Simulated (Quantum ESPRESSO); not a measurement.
# Band extrema and thermoelectric coefficients of KBr, part 2 of 5

How do electrons and holes move in KBr? Find the band edges, their curvature and the transport coefficients against doping.

Quantum ESPRESSO 7.5; DFT LDA, scalar-relativistic, plane waves, PseudoDojo norm-conserving pseudopotentials.

So far, gap on the ground-state mesh (eV): step 2 (a first look on a coarse mesh) 3.47.

## (3) Relaxing the structure

Band edges move by tens of meV for each per cent of volume, so cell and ions are relaxed before anything is read from the bands.

Contents of relax.in:

```
&CONTROL
  calculation   = 'vc-relax'
  prefix        = 'x'
  outdir        = './tmp'
  pseudo_dir    = './pseudo'
  tprnfor       = .true.
  tstress       = .true.
  forc_conv_thr = 2.0d-05
  etot_conv_thr = 1.0d-07
  nstep         = 40
/
&SYSTEM
  ibrav       = 0
  nat         = 2
  ntyp        = 2
  ecutwfc     = 72.0
  occupations = 'fixed'
  nbnd        = 10
/
&ELECTRONS
  conv_thr         = 1.0d-11
  mixing_beta      = 0.7
  electron_maxstep = 100
/
&IONS
/
&CELL
  press_conv_thr = 0.1
/
ATOMIC_SPECIES
 K      39.0983  K.upf
 Br     79.9040  Br.upf
CELL_PARAMETERS angstrom
     4.043499000    0.000000000    0.000000000
     0.000000000    4.043499000    0.000000000
     0.000000000    0.000000000    4.043499000
ATOMIC_POSITIONS crystal
 K      0.000000000   0.000000000   0.000000000
 Br     0.500000000   0.500000000   0.500000000
K_POINTS automatic
 6 6 6 0 0 0
```

Command:

```sh
$ OMP_NUM_THREADS=1 mpirun -n 4 pw.x -nk 4 -in relax.in > relax.out
```

The log of the run:

```text
[banner, memory and clock lines left out]
Program PWSCF v.7.5

     Message from routine setup:
     using ibrav=0 with symmetry is DISCOURAGED, use correct ibrav instead

     G-vector sticks info

     bravais-lattice index     =            0
     lattice parameter (alat)  =       7.6411  a.u.
     unit-cell volume          =     446.1374 (a.u.)^3
     number of atoms/cell      =            2
     number of atomic types    =            2
     number of electrons       =        16.00
     number of Kohn-Sham states=           10
     kinetic-energy cutoff     =      72.0000  Ry
     charge density cutoff     =     288.0000  Ry
     scf convergence threshold =      1.0E-11
     mixing beta               =       0.7000
     number of iterations used =            8  plain     mixing
     energy convergence thresh.=      1.0E-07
     force convergence thresh. =      2.0E-05
     press convergence thresh. =      1.0E-01
     Exchange-correlation= SLA  PW   NOGX NOGC
                           (   1   4   0   0   0   0   0)
     nstep                     =           40

     celldm(1)=   7.641106  celldm(2)=   0.000000  celldm(3)=   0.000000
     celldm(4)=   0.000000  celldm(5)=   0.000000  celldm(6)=   0.000000

     crystal axes: (cart. coord. in units of alat)
               a(1) = (   1.000000   0.000000   0.000000 )
               a(2) = (   0.000000   1.000000   0.000000 )
               a(3) = (   0.000000   0.000000   1.000000 )

     reciprocal axes: (cart. coord. in units 2 pi/alat)
               b(1) = (  1.000000  0.000000  0.000000 )
               b(2) = (  0.000000  1.000000  0.000000 )
               b(3) = (  0.000000  0.000000  1.000000 )

     PseudoPot. # 1 for K  read from file:
     ./pseudo/K.upf
     Pseudo is Norm-conserving + core correction, Zval =  9.0
     Using radial grid of 2170 points,  6 beta functions with:
                l(1) =   0
                l(2) =   0
                l(3) =   1
                l(4) =   1
                l(5) =   2
                l(6) =   2

     PseudoPot. # 2 for Br read from file:
     ./pseudo/Br.upf
     Pseudo is Norm-conserving + core correction, Zval =  7.0
     Using radial grid of 1084 points,  6 beta functions with:
                l(1) =   0
                l(2) =   0
                l(3) =   1
                l(4) =   1
                l(5) =   2
                l(6) =   2

     atomic species   valence    mass     pseudopotential
     K                 9.00    39.09830     K ( 1.00)
     Br                7.00    79.90400     Br( 1.00)

     48 Sym. Ops., with inversion, found

   Cartesian axes

     site n.     atom                  positions (alat units)
         1        K      tau(   1) = (   0.0000000   0.0000000   0.0000000  )
         2        Br     tau(   2) = (   0.5000000   0.5000000   0.5000000  )

     number of k points=    20
                       cart. coord. in units 2pi/alat
        k(    1) = (   0.0000000   0.0000000   0.0000000), wk =   0.0092593
        k(    2) = (   0.0000000   0.0000000   0.1666667), wk =   0.0555556
        k(    3) = (   0.0000000   0.0000000   0.3333333), wk =   0.0555556
        k(    4) = (   0.0000000   0.0000000  -0.5000000), wk =   0.0277778
        k(    5) = (   0.0000000   0.1666667   0.1666667), wk =   0.1111111
        k(    6) = (   0.0000000   0.1666667   0.3333333), wk =   0.2222222
        k(    7) = (   0.0000000   0.1666667  -0.5000000), wk =   0.1111111
        k(    8) = (   0.0000000   0.3333333   0.3333333), wk =   0.1111111
        k(    9) = (   0.0000000   0.3333333  -0.5000000), wk =   0.1111111
        k(   10) = (   0.0000000  -0.5000000  -0.5000000), wk =   0.0277778
        k(   11) = (   0.1666667   0.1666667   0.1666667), wk =   0.0740741
        k(   12) = (   0.1666667   0.1666667   0.3333333), wk =   0.2222222
        k(   13) = (   0.1666667   0.1666667  -0.5000000), wk =   0.1111111
        k(   14) = (   0.1666667   0.3333333   0.3333333), wk =   0.2222222
        k(   15) = (   0.1666667   0.3333333  -0.5000000), wk =   0.2222222
        k(   16) = (   0.1666667  -0.5000000  -0.5000000), wk =   0.0555556
[...]
Dense  grid:    36785 G-vectors     FFT dimensions: (  45,  45,  45)

     Initial potential from superposition of free atoms

     starting charge      15.9839, renormalised to      16.0000
     Starting wfcs are    9 randomized atomic wfcs +    1 random wfcs

     per-process dynamical memory:    26.4 Mb

     Self-consistent Calculation

     iteration #  1     ecut=    72.00 Ry     beta= 0.70
     Davidson diagonalization with overlap
     ethr =  1.00E-02,  avg # of iterations =  4.5

     Threshold (ethr) on eigenvalues was too large:
     Diagonalizing with lowered threshold

     Davidson diagonalization with overlap
     ethr =  2.73E-04,  avg # of iterations =  3.6

     total energy              =     -91.64091252 Ry
     estimated scf accuracy    <       0.04068296 Ry

     iteration #  2     ecut=    72.00 Ry     beta= 0.70
     Davidson diagonalization with overlap
     ethr =  2.54E-04,  avg # of iterations =  3.2

     total energy              =     -91.65295145 Ry
     estimated scf accuracy    <       0.00949936 Ry

     iteration #  3     ecut=    72.00 Ry     beta= 0.70
     Davidson diagonalization with overlap
     ethr =  5.94E-05,  avg # of iterations =  3.6

     total energy              =     -91.65499111 Ry
     estimated scf accuracy    <       0.00015543 Ry

     iteration #  4     ecut=    72.00 Ry     beta= 0.70
     Davidson diagonalization with overlap
     ethr =  9.71E-07,  avg # of iterations =  7.5

     total energy              =     -91.65509097 Ry
     estimated scf accuracy    <       0.00000834 Ry

     iteration #  5     ecut=    72.00 Ry     beta= 0.70
     Davidson diagonalization with overlap
     ethr =  5.21E-08,  avg # of iterations =  2.9

     total energy              =     -91.65509282 Ry
     estimated scf accuracy    <       0.00000044 Ry

     iteration #  6     ecut=    72.00 Ry     beta= 0.70
     Davidson diagonalization with overlap
     ethr =  2.76E-09,  avg # of iterations =  3.6

     total energy              =     -91.65509297 Ry
     estimated scf accuracy    <       0.00000013 Ry

     iteration #  7     ecut=    72.00 Ry     beta= 0.70
     Davidson diagonalization with overlap
     ethr =  8.09E-10,  avg # of iterations =  2.0

     total energy              =     -91.65509300 Ry
     estimated scf accuracy    <          7.2E-10 Ry

     iteration #  8     ecut=    72.00 Ry     beta= 0.70
     Davidson diagonalization with overlap
     ethr =  4.51E-12,  avg # of iterations =  5.2

[...]
b(1) = (  1.056481  0.000000  0.000000 )
               b(2) = (  0.000000  1.056481  0.000000 )
               b(3) = (  0.000000  0.000000  1.056481 )

     PseudoPot. # 1 for K  read from file:
     ./pseudo/K.upf
     Pseudo is Norm-conserving + core correction, Zval =  9.0
     Using radial grid of 2170 points,  6 beta functions with:
                l(1) =   0
                l(2) =   0
                l(3) =   1
                l(4) =   1
                l(5) =   2
                l(6) =   2

     PseudoPot. # 2 for Br read from file:
     ./pseudo/Br.upf
     Pseudo is Norm-conserving + core correction, Zval =  7.0
     Using radial grid of 1084 points,  6 beta functions with:
                l(1) =   0
                l(2) =   0
                l(3) =   1
                l(4) =   1
                l(5) =   2
                l(6) =   2

     atomic species   valence    mass     pseudopotential
     K                 9.00    39.09830     K ( 1.00)
     Br                7.00    79.90400     Br( 1.00)

     48 Sym. Ops., with inversion, found

   Cartesian axes

     site n.     atom                  positions (alat units)
         1        K      tau(   1) = (   0.0000000   0.0000000   0.0000000  )
         2        Br     tau(   2) = (   0.4732691   0.4732691   0.4732691  )

     number of k points=    20
                       cart. coord. in units 2pi/alat
[...]
k(   13) = (   0.1760802   0.1760802  -0.5282407), wk =   0.1111111
        k(   14) = (   0.1760802   0.3521605   0.3521605), wk =   0.2222222
        k(   15) = (   0.1760802   0.3521605  -0.5282407), wk =   0.2222222
        k(   16) = (   0.1760802  -0.5282407  -0.5282407), wk =   0.0555556
        k(   17) = (   0.3521605   0.3521605   0.3521605), wk =   0.0740741
        k(   18) = (   0.3521605   0.3521605  -0.5282407), wk =   0.1111111
        k(   19) = (   0.3521605  -0.5282407  -0.5282407), wk =   0.0555556
        k(   20) = (  -0.5282407  -0.5282407  -0.5282407), wk =   0.0092593

     Dense  grid:    31343 G-vectors     FFT dimensions: (  40,  40,  40)

     Initial potential from superposition of free atoms

     starting charge      15.9839, renormalised to      16.0000
     Starting wfcs are    9 randomized atomic wfcs +    1 random wfcs

     per-process dynamical memory:    24.5 Mb

     Self-consistent Calculation

[...]
c_bands:  1 eigenvalues not converged
     c_bands:  1 eigenvalues not converged
     c_bands:  1 eigenvalues not converged
     c_bands:  1 eigenvalues not converged
[...]
total energy              =     -91.66225856 Ry
[...]
iteration #  4     ecut=    72.00 Ry     beta= 0.70
     Davidson diagonalization with overlap
     ethr =  6.92E-07,  avg # of iterations =  5.5

     total energy              =     -91.66229218 Ry
     estimated scf accuracy    <       0.00000510 Ry

     iteration #  5     ecut=    72.00 Ry     beta= 0.70
     Davidson diagonalization with overlap
     ethr =  3.19E-08,  avg # of iterations =  3.9

     total energy              =     -91.66229496 Ry
     estimated scf accuracy    <       0.00000037 Ry

     iteration #  6     ecut=    72.00 Ry     beta= 0.70
     Davidson diagonalization with overlap
     ethr =  2.29E-09,  avg # of iterations =  3.4

     total energy              =     -91.66229503 Ry
     estimated scf accuracy    <       0.00000017 Ry

     iteration #  7     ecut=    72.00 Ry     beta= 0.70
     Davidson diagonalization with overlap
     ethr =  1.07E-09,  avg # of iterations =  2.0

     total energy              =     -91.66229505 Ry
     estimated scf accuracy    <          9.0E-10 Ry

     iteration #  8     ecut=    72.00 Ry     beta= 0.70
     Davidson diagonalization with overlap
     ethr =  5.64E-12,  avg # of iterations =  4.8

     total energy              =     -91.66229505 Ry
     estimated scf accuracy    <          3.8E-10 Ry

     iteration #  9     ecut=    72.00 Ry     beta= 0.70
     Davidson diagonalization with overlap
     ethr =  2.38E-12,  avg # of iterations =  2.0

     total energy              =     -91.66229505 Ry
     estimated scf accuracy    <          7.4E-12 Ry

     iteration # 10     ecut=    72.00 Ry     beta= 0.70
     Davidson diagonalization with overlap
     ethr =  1.00E-13,  avg # of iterations =  3.5

     total energy              =     -91.66229505 Ry
     estimated scf accuracy    <          1.4E-13 Ry

     iteration # 11     ecut=    72.00 Ry     beta= 0.70
     Davidson diagonalization with overlap
     ethr =  1.00E-13,  avg # of iterations =  1.0

     End of self-consistent calculation

[...]
k = 0.0000 0.0000 0.3522 (  3896 PWs)   bands (ev):

[...]
k = 0.0000 0.0000-0.5282 (  3948 PWs)   bands (ev):

[...]
k = 0.0000 0.1761 0.1761 (  3908 PWs)   bands (ev):

[...]
k = 0.0000 0.1761 0.3522 (  3900 PWs)   bands (ev):

[...]
k = 0.0000 0.1761-0.5282 (  3908 PWs)   bands (ev):

[...]
k = 0.0000 0.3522 0.3522 (  3922 PWs)   bands (ev):

[...]
k = 0.0000 0.3522-0.5282 (  3920 PWs)   bands (ev):

[...]
k = 0.0000-0.5282-0.5282 (  3900 PWs)   bands (ev):

[...]
k = 0.1761 0.1761 0.1761 (  3881 PWs)   bands (ev):

[...]
k = 0.1761 0.1761 0.3522 (  3899 PWs)   bands (ev):

[...]
k = 0.1761 0.1761-0.5282 (  3906 PWs)   bands (ev):

   -24.5983  -9.6837  -8.2711  -8.2515  -8.1779   1.2758   2.6871   2.8869
    10.4159  10.5881

          k = 0.1761 0.3522 0.3522 (  3906 PWs)   bands (ev):

   -24.5933  -9.5350  -8.4155  -8.2713  -8.2075   1.8149   1.9971   2.8178
     9.7400  10.9063

          k = 0.1761 0.3522-0.5282 (  3910 PWs)   bands (ev):

   -24.5880  -9.4495  -8.4084  -8.3502  -8.2407   1.5648   2.0241   2.8777
     9.3550  10.8436

          k = 0.1761-0.5282-0.5282 (  3900 PWs)   bands (ev):

   -24.5828  -9.2903  -8.4789  -8.4789  -8.2311   1.7165   1.7165   2.9077
     8.8977  10.8738

          k = 0.3522 0.3522 0.3522 (  3908 PWs)   bands (ev):

   -24.5831  -9.3763  -8.3835  -8.3835  -8.2963   1.9359   1.9359   2.0169
    10.3498  10.8770

          k = 0.3522 0.3522-0.5282 (  3892 PWs)   bands (ev):

   -24.5780  -9.2864  -8.4024  -8.3861  -8.3674   1.6062   1.9039   2.0766
    10.1140  10.7174

          k = 0.3522-0.5282-0.5282 (  3908 PWs)   bands (ev):

   -24.5730  -9.1896  -8.4427  -8.4427  -8.3610   1.6227   1.6227   1.9663
    10.1181  11.0623

          k =-0.5282-0.5282-0.5282 (  3912 PWs)   bands (ev):

   -24.5680  -9.1372  -8.4244  -8.4244  -8.4244   1.5746   1.5746   1.5746
    11.0011  11.0011

     highest occupied, lowest unoccupied level (ev):     3.5193    7.5528

!    total energy              =     -91.66229505 Ry
     estimated scf accuracy    <          3.0E-15 Ry

     The total energy is the sum of the following terms:
     one-electron contribution =     -19.18784554 Ry
     hartree contribution      =      15.38826405 Ry
     xc contribution           =     -22.89399624 Ry
     ewald contribution        =     -64.96871732 Ry

     convergence has been achieved in  11 iterations

     Forces acting on atoms (cartesian axes, Ry/au):

     atom    1 type  1   force =     0.00000000    0.00000000    0.00000000
     atom    2 type  2   force =     0.00000000    0.00000000    0.00000000

     Total force =     0.000000     Total SCF correction =     0.000000

     Computing stress (Cartesian axis) and pressure

          total   stress  (Ry/bohr**3)                   (kbar)     P=       -0.06
  -0.00000040   0.00000000   0.00000000           -0.06        0.00        0.00
   0.00000000  -0.00000040   0.00000000            0.00       -0.06        0.00
   0.00000000   0.00000000  -0.00000040            0.00        0.00       -0.06

     XML data file, charge density, pseudopotentials, collected wavefunctions
```

The job ended after 35 s (4 MPI ranks of Arm Neoverse V1, shared host; peak memory 0.08 GiB).

Relaxation path:

```csv
step,energy less that of the first step (eV),largest force (eV/Å),volume (Å³)
1,0.0000,0.0000,66.11
2,-0.0144,0.0000,65.22
3,-0.0343,0.0000,63.90
4,-0.0599,0.0000,61.94
5,-0.0870,0.0000,59.09
6,-0.0975,0.0000,55.39
7,-0.0981,0.0000,56.14
8,-0.0981,0.0000,56.06
9,-0.0981,0.0000,56.06
10,-0.0980,0.0000,56.06
```

```csv
"conventional cell, symmetrised",before,after,change
a (Å),4.043,3.827,-5.3 %
b (Å),4.043,3.827,-5.3 %
c (Å),4.043,3.827,-5.3 %
volume (Å³/atom),33.06,28.03,-15.2 %
```

The relaxed structure:

```
K Br
1.0
     3.82733    0.00000    0.00000
     0.00000    3.82733    0.00000
     0.00000    0.00000    3.82733
K Br
1 1
Direct
  0.00000 0.00000 0.00000
  0.50000 0.50000 0.50000
```

Numbers from this step:

| Item | Value |
| --- | --- |
| free energy | -1247.1291 eV |
| energy per atom | -623.5645 eV |
| volume per atom | 28.03 Å³ |
| pressure | -0.006000 GPa |
| gap on the ground-state mesh | 4.034 eV |

The cell shrank by 15.2 % in volume.

(Continued in part 3 of 5.)

[Launcher and loader lines and one remark on files are left out of these logs.]

[Logs are printed without paths, hosts, clocks, repeated set-up lines and the standing remarks that a program may print on its own settings, such as how far it seeks lower states.]

[Hosts, paths, dates, database ids (printed as entryN), source tags and the programs' standing remarks are cut or masked in the printed files.]
